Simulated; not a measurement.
# Tuning the hybrid under G0W0: ZnInGaO4 (R3m), part 2 of 2

How do the start's gap and the G0W0 gap of ZnInGaO4 (R3m) follow the exact-exchange fraction?

G0W0 on a series of starts, plane waves, PAW. Known limits of the many-body steps: not at the basis limit; d shell near the gap, gap tends to lie low; no spin-orbit coupling.

So far. Step 2 (Start PBE): The gap on the mesh goes from 1.07 eV to 2.51 eV, a correction of +1.45 eV. The program marks an edge row as in doubt. Between the two edge states, bare exchange in place of the xc potential would open the gap by 10.07 eV, and correlation takes back 8.62 eV. Step 3 (Start PBE with 20 % screened exact exchange): Against the run with 6×6×6 mesh, 355 empty bands, screening to 150 eV, PAW set soft_1 files on PBE, the gap moves by +0.72 eV, while the start moved by +1.32 eV.

### Step 4. Start PBE with 35 % screened exact exchange

This step: G0W0 on PBE with a share 0.35 of screened exact exchange (omega 0.2078 1/A), plane waves, PAW; PAW set soft_1.

Input file input.yaml:

```yaml
crystal:
  lattice:
    - [1.6803268679, 0.9701371695, 8.713405462]
    - [-1.6803268679, 0.9701371695, 8.713405462]
    - [0.0, -1.940274339, 8.713405462]
  atoms:
    - { symbol: Zn, position: [0.218382, 0.218382, 0.218382] }
    - { symbol: In, position: [0.002768, 0.002768, 0.002768] }
    - { symbol: Ga, position: [0.787034, 0.787034, 0.787034] }
    - { symbol: O, position: [0.295143, 0.295143, 0.295143] }
    - { symbol: O, position: [0.711358, 0.711358, 0.711358] }
    - { symbol: O, position: [0.121717, 0.121717, 0.121717] }
    - { symbol: O, position: [0.863599, 0.863599, 0.863599] }
kpoints:
  mp_grid: { grid: [6, 6, 6] }
hamiltonian:
  xc:
    exchange: pbe
    correlation: pbe
    exx: { coeff: 0.35, omega: 0.2078 }
  pseudopotentials: { kind: paw, paw: { folder: soft_1 } }
scf:
  occupations: { method: fixed }
gw:
  n_empty_bands: 355
  ecut_chi: 150.0
  qp_bands: [v2, c2]
  qp_kpoints: band_edges
  screening: { model: contour_deformation }
```

Run with:

```bash
$ dft run input.yaml --threads 3 --pin off --max-ram 92160MiB --backend cuda --events-out ev --progress --plain --runs-dir out --devices 1 --max-vram 13GiB
```

Numbers of over 12 decimals in the logs are rounded to 6 here.

Log:

```text
GPUs: using 1 of 1 available (devices: 1).
[...]
GPU FFT provider: cuFFT
GPU libraries: cuBLAS 13.8.2, cuFFT 12.4.0, cuSOLVER 12.3.4
Crystal: 7 atoms, lattice volume = 85.225 Å³
Basis set: ecut = 420 eV, 1667 PW (Γ)
Bands: 38, of which v1, the nominal top of the filled ones, is band 31 counted from 1 (30 counted from 0)
Symmetry: 6 space group operations
[...]
k-points: 32 of 216 (time reversal used)
[...]
1    32     10.9585   -11.8169    -3.2191   -15.5675  0.8494    11.4914    11.4900  root
     1    33     13.2203   -11.6694    -3.7104   -15.9420  0.8390    13.7847    13.7824  root
[...]
31    30      6.0299   -30.9908     4.2333   -26.9015  0.8021     6.1738     6.1740  root
    31    31      6.0299   -30.9908     4.2333   -26.9015  0.8021     6.1738     6.1740  root
    31    32     10.7147   -12.5160    -3.1030   -16.1431  0.8477    11.2403    11.2389  root
    31    33     11.1754   -11.3647    -3.1730   -15.0765  0.8492    11.7157    11.7141  root
[key lines of the parts left out:]
Free energy (F): -14976.591589 eV
Fermi energy:    6.029893 eV
```

The job ended after 9.5 min (1 × NVIDIA H100 80GB HBM3 (shared by 6 runs) with 3 threads of AMD EPYC 7R13 (Zen 3), shared host; peak memory 3.4 GiB).

Numbers from this step:

```
bands summed                                 : 386
RPA ε∞ on this mesh (eigenvalues)            : 3.101, 3.160, 3.160
plane waves in the screening matrix          : 347
G0W0 gap on the mesh                         : 3.680 eV
k of the valence top                         : -0.5, -0.5, -0.5
k of the conduction bottom                   : 0, 0, 0
starting gap on the mesh                     : 3.437 eV
least direct G0W0 gap on the computed points : 3.682 eV
```

Against the run with 6×6×6 mesh, 355 empty bands, screening to 150 eV, PAW set soft_1 files on PBE with 20 % screened exact exchange, the gap moves by +0.45 eV, while the start moved by +1.05 eV.

### Step 5. Start PBE with 50 % screened exact exchange

This step: G0W0 on PBE with a share 0.5 of screened exact exchange (omega 0.2078 1/A), plane waves, PAW; PAW set soft_1.

Edit input.yaml of step 4 so:

```diff
@@ -19,3 +19,3 @@
     correlation: pbe
-    exx: { coeff: 0.35, omega: 0.2078 }
+    exx: { coeff: 0.5, omega: 0.2078 }
   pseudopotentials: { kind: paw, paw: { folder: soft_1 } }
```

Log:

```text
GPUs: using 1 of 1 available (devices: 1).
[...]
GPU FFT provider: cuFFT
GPU libraries: cuBLAS 13.8.2, cuFFT 12.4.0, cuSOLVER 12.3.4
Crystal: 7 atoms, lattice volume = 85.225 Å³
Basis set: ecut = 420 eV, 1667 PW (Γ)
Bands: 38, of which v1, the nominal top of the filled ones, is band 31 counted from 1 (30 counted from 0)
Symmetry: 6 space group operations
[...]
k-points: 32 of 216 (time reversal used)
[...]
1    32     11.2531   -11.2136    -3.2152   -14.8440  0.8650    11.6689    11.6682  root
     1    33     13.5867   -11.1162    -3.6078   -15.1112  0.8562    13.9748    13.9740  root
[...]
31    30      5.2400   -30.3080     3.8838   -27.1378  0.8203     5.9502     5.9536  root
    31    31      5.2400   -30.3080     3.8838   -27.1378  0.8203     5.9502     5.9536  root
    31    32     10.9769   -11.8260    -3.1426   -15.3875  0.8640    11.3965    11.3958  root
    31    33     11.4588   -10.6758    -3.1635   -14.2683  0.8655    11.8887    11.8879  root
[key lines of the parts left out:]
Free energy (F): -14979.299222 eV
Fermi energy:    5.239975 eV
```

Run time: 13 min. Hardware: 1 × NVIDIA H100 80GB HBM3 (shared by 6 runs) with 3 threads; peak memory 3.4 GiB; 22 min of CPU time.

This step gave:

```yaml
bands_summed: 386
rpa_eps_infinity_on_this_mesh_eigenvalues: 2.786, 2.843, 2.843
plane_waves_in_the_screening_matrix: 347
g0w0_gap_on_the_mesh: 4.109 eV
k_of_the_valence_top: -0.5, -0.5, -0.5
k_of_the_conduction_bottom: 0, 0, 0
starting_gap_on_the_mesh: 4.531 eV
least_direct_g0w0_gap_on_the_computed_points: 4.112 eV
```

Against the run with 6×6×6 mesh, 355 empty bands, screening to 150 eV, PAW set soft_1 files on PBE with 35 % screened exact exchange, the gap moves by +0.43 eV, while the start moved by +1.09 eV.

### Step 6. The series

All with 6×6×6 mesh, 355 empty bands, screening to 150 eV, PAW set soft_1 files. The hybrids mix exact exchange into PBE, at short range alone; the row at zero is PBE. Times are wall times on 1 × NVIDIA H100 80GB HBM3 (shared by 6 runs) with 3 threads of AMD EPYC 7R13 (Zen 3), shared host, good to a factor of about two.

| exact-exchange fraction | starting gap (eV) | G0W0 gap (eV) | shift (eV) | mean RPA ε∞ | time |
| --- | --- | --- | --- | --- | --- |
| 0 | 1.07 | 2.51 | +1.45 | 4.78 | 12 min |
| 0.2 | 2.39 | 3.23 | +0.84 | 3.59 | 7.2 min |
| 0.35 | 3.44 | 3.68 | +0.24 | 3.14 | 9.5 min |
| 0.5 | 4.53 | 4.11 | −0.42 | 2.82 | 13 min |

The parts of the quasiparticle energy at the two band edges (eV; QP = start + Σx + Σc − Vxc):

| run | edge | start | Σx | Σc | Vxc | Z | QP |
| --- | --- | --- | --- | --- | --- | --- | --- |
| PBE | valence top | 7.82 | -33.44 | 5.45 | -27.00 | 0.74 | 6.83 |
| PBE | conduction bottom | 8.89 | -11.71 | -3.17 | -15.33 | 0.81 | 9.34 |
| PBE with 50 % screened exact exchange | valence top | 5.24 | -30.31 | 3.88 | -27.14 | 0.82 | 5.95 |
| PBE with 50 % screened exact exchange | conduction bottom | 9.77 | -10.10 | -3.26 | -13.65 | 0.87 | 10.06 |

For a hybrid start, Vxc holds its share of exact exchange.

### Step 7. What came out

| Property | Result |
| --- | --- |
| PBE | start 1.07 eV, G0W0 2.51 eV |
| PBE with 20 % screened exact exchange | start 2.39 eV, G0W0 3.23 eV |
| PBE with 35 % screened exact exchange | start 3.44 eV, G0W0 3.68 eV |
| PBE with 50 % screened exact exchange | start 4.53 eV, G0W0 4.11 eV |
| known limits | not at the basis limit; d shell near the gap, gap tends to lie low; no spin-orbit coupling |

What this shows: From 0 to 0.5 the starting gap changes by +3.47 eV and the G0W0 gap by +1.60 eV, while the mean ε∞ goes from 4.78 to 2.82. The correction changes sign near 0.40, where start and G0W0 agree at about 3.84 eV. Bands and cutoff are finite, so the gap is not at the basis limit. The miss can reach some tenths of an eV and take either sign; the mesh is an error of its own. A d shell, filled or nearly so, lies near the gap. One-shot GW converges very slowly in bands there, not always from below, and on a semilocal start the gap tends to come out low; starts rich in exact exchange can overshoot instead. The many-body steps are scalar-relativistic: spin-orbit coupling is not in them. The program marks a band-edge row as in doubt, so the gap is less sure than its digits.

[Paths, hosts, dates, memory and timing lines, banners, echoed tables and standing remarks are left out of the program output.]

[Logs are printed without paths, hosts, clocks, repeated set-up lines and the standing remarks that a program may print on its own settings, such as how far it seeks lower states.]

[Runs of the session that timed out or met a known fault of the program may be left out.]

[Cells called generated may have been cut or substituted from an entry of the Crystallography Open Database or the Materials Project.]

[Hosts, paths, dates, database ids (printed as entryN), source tags and the programs' standing remarks are cut or masked in the printed files.]
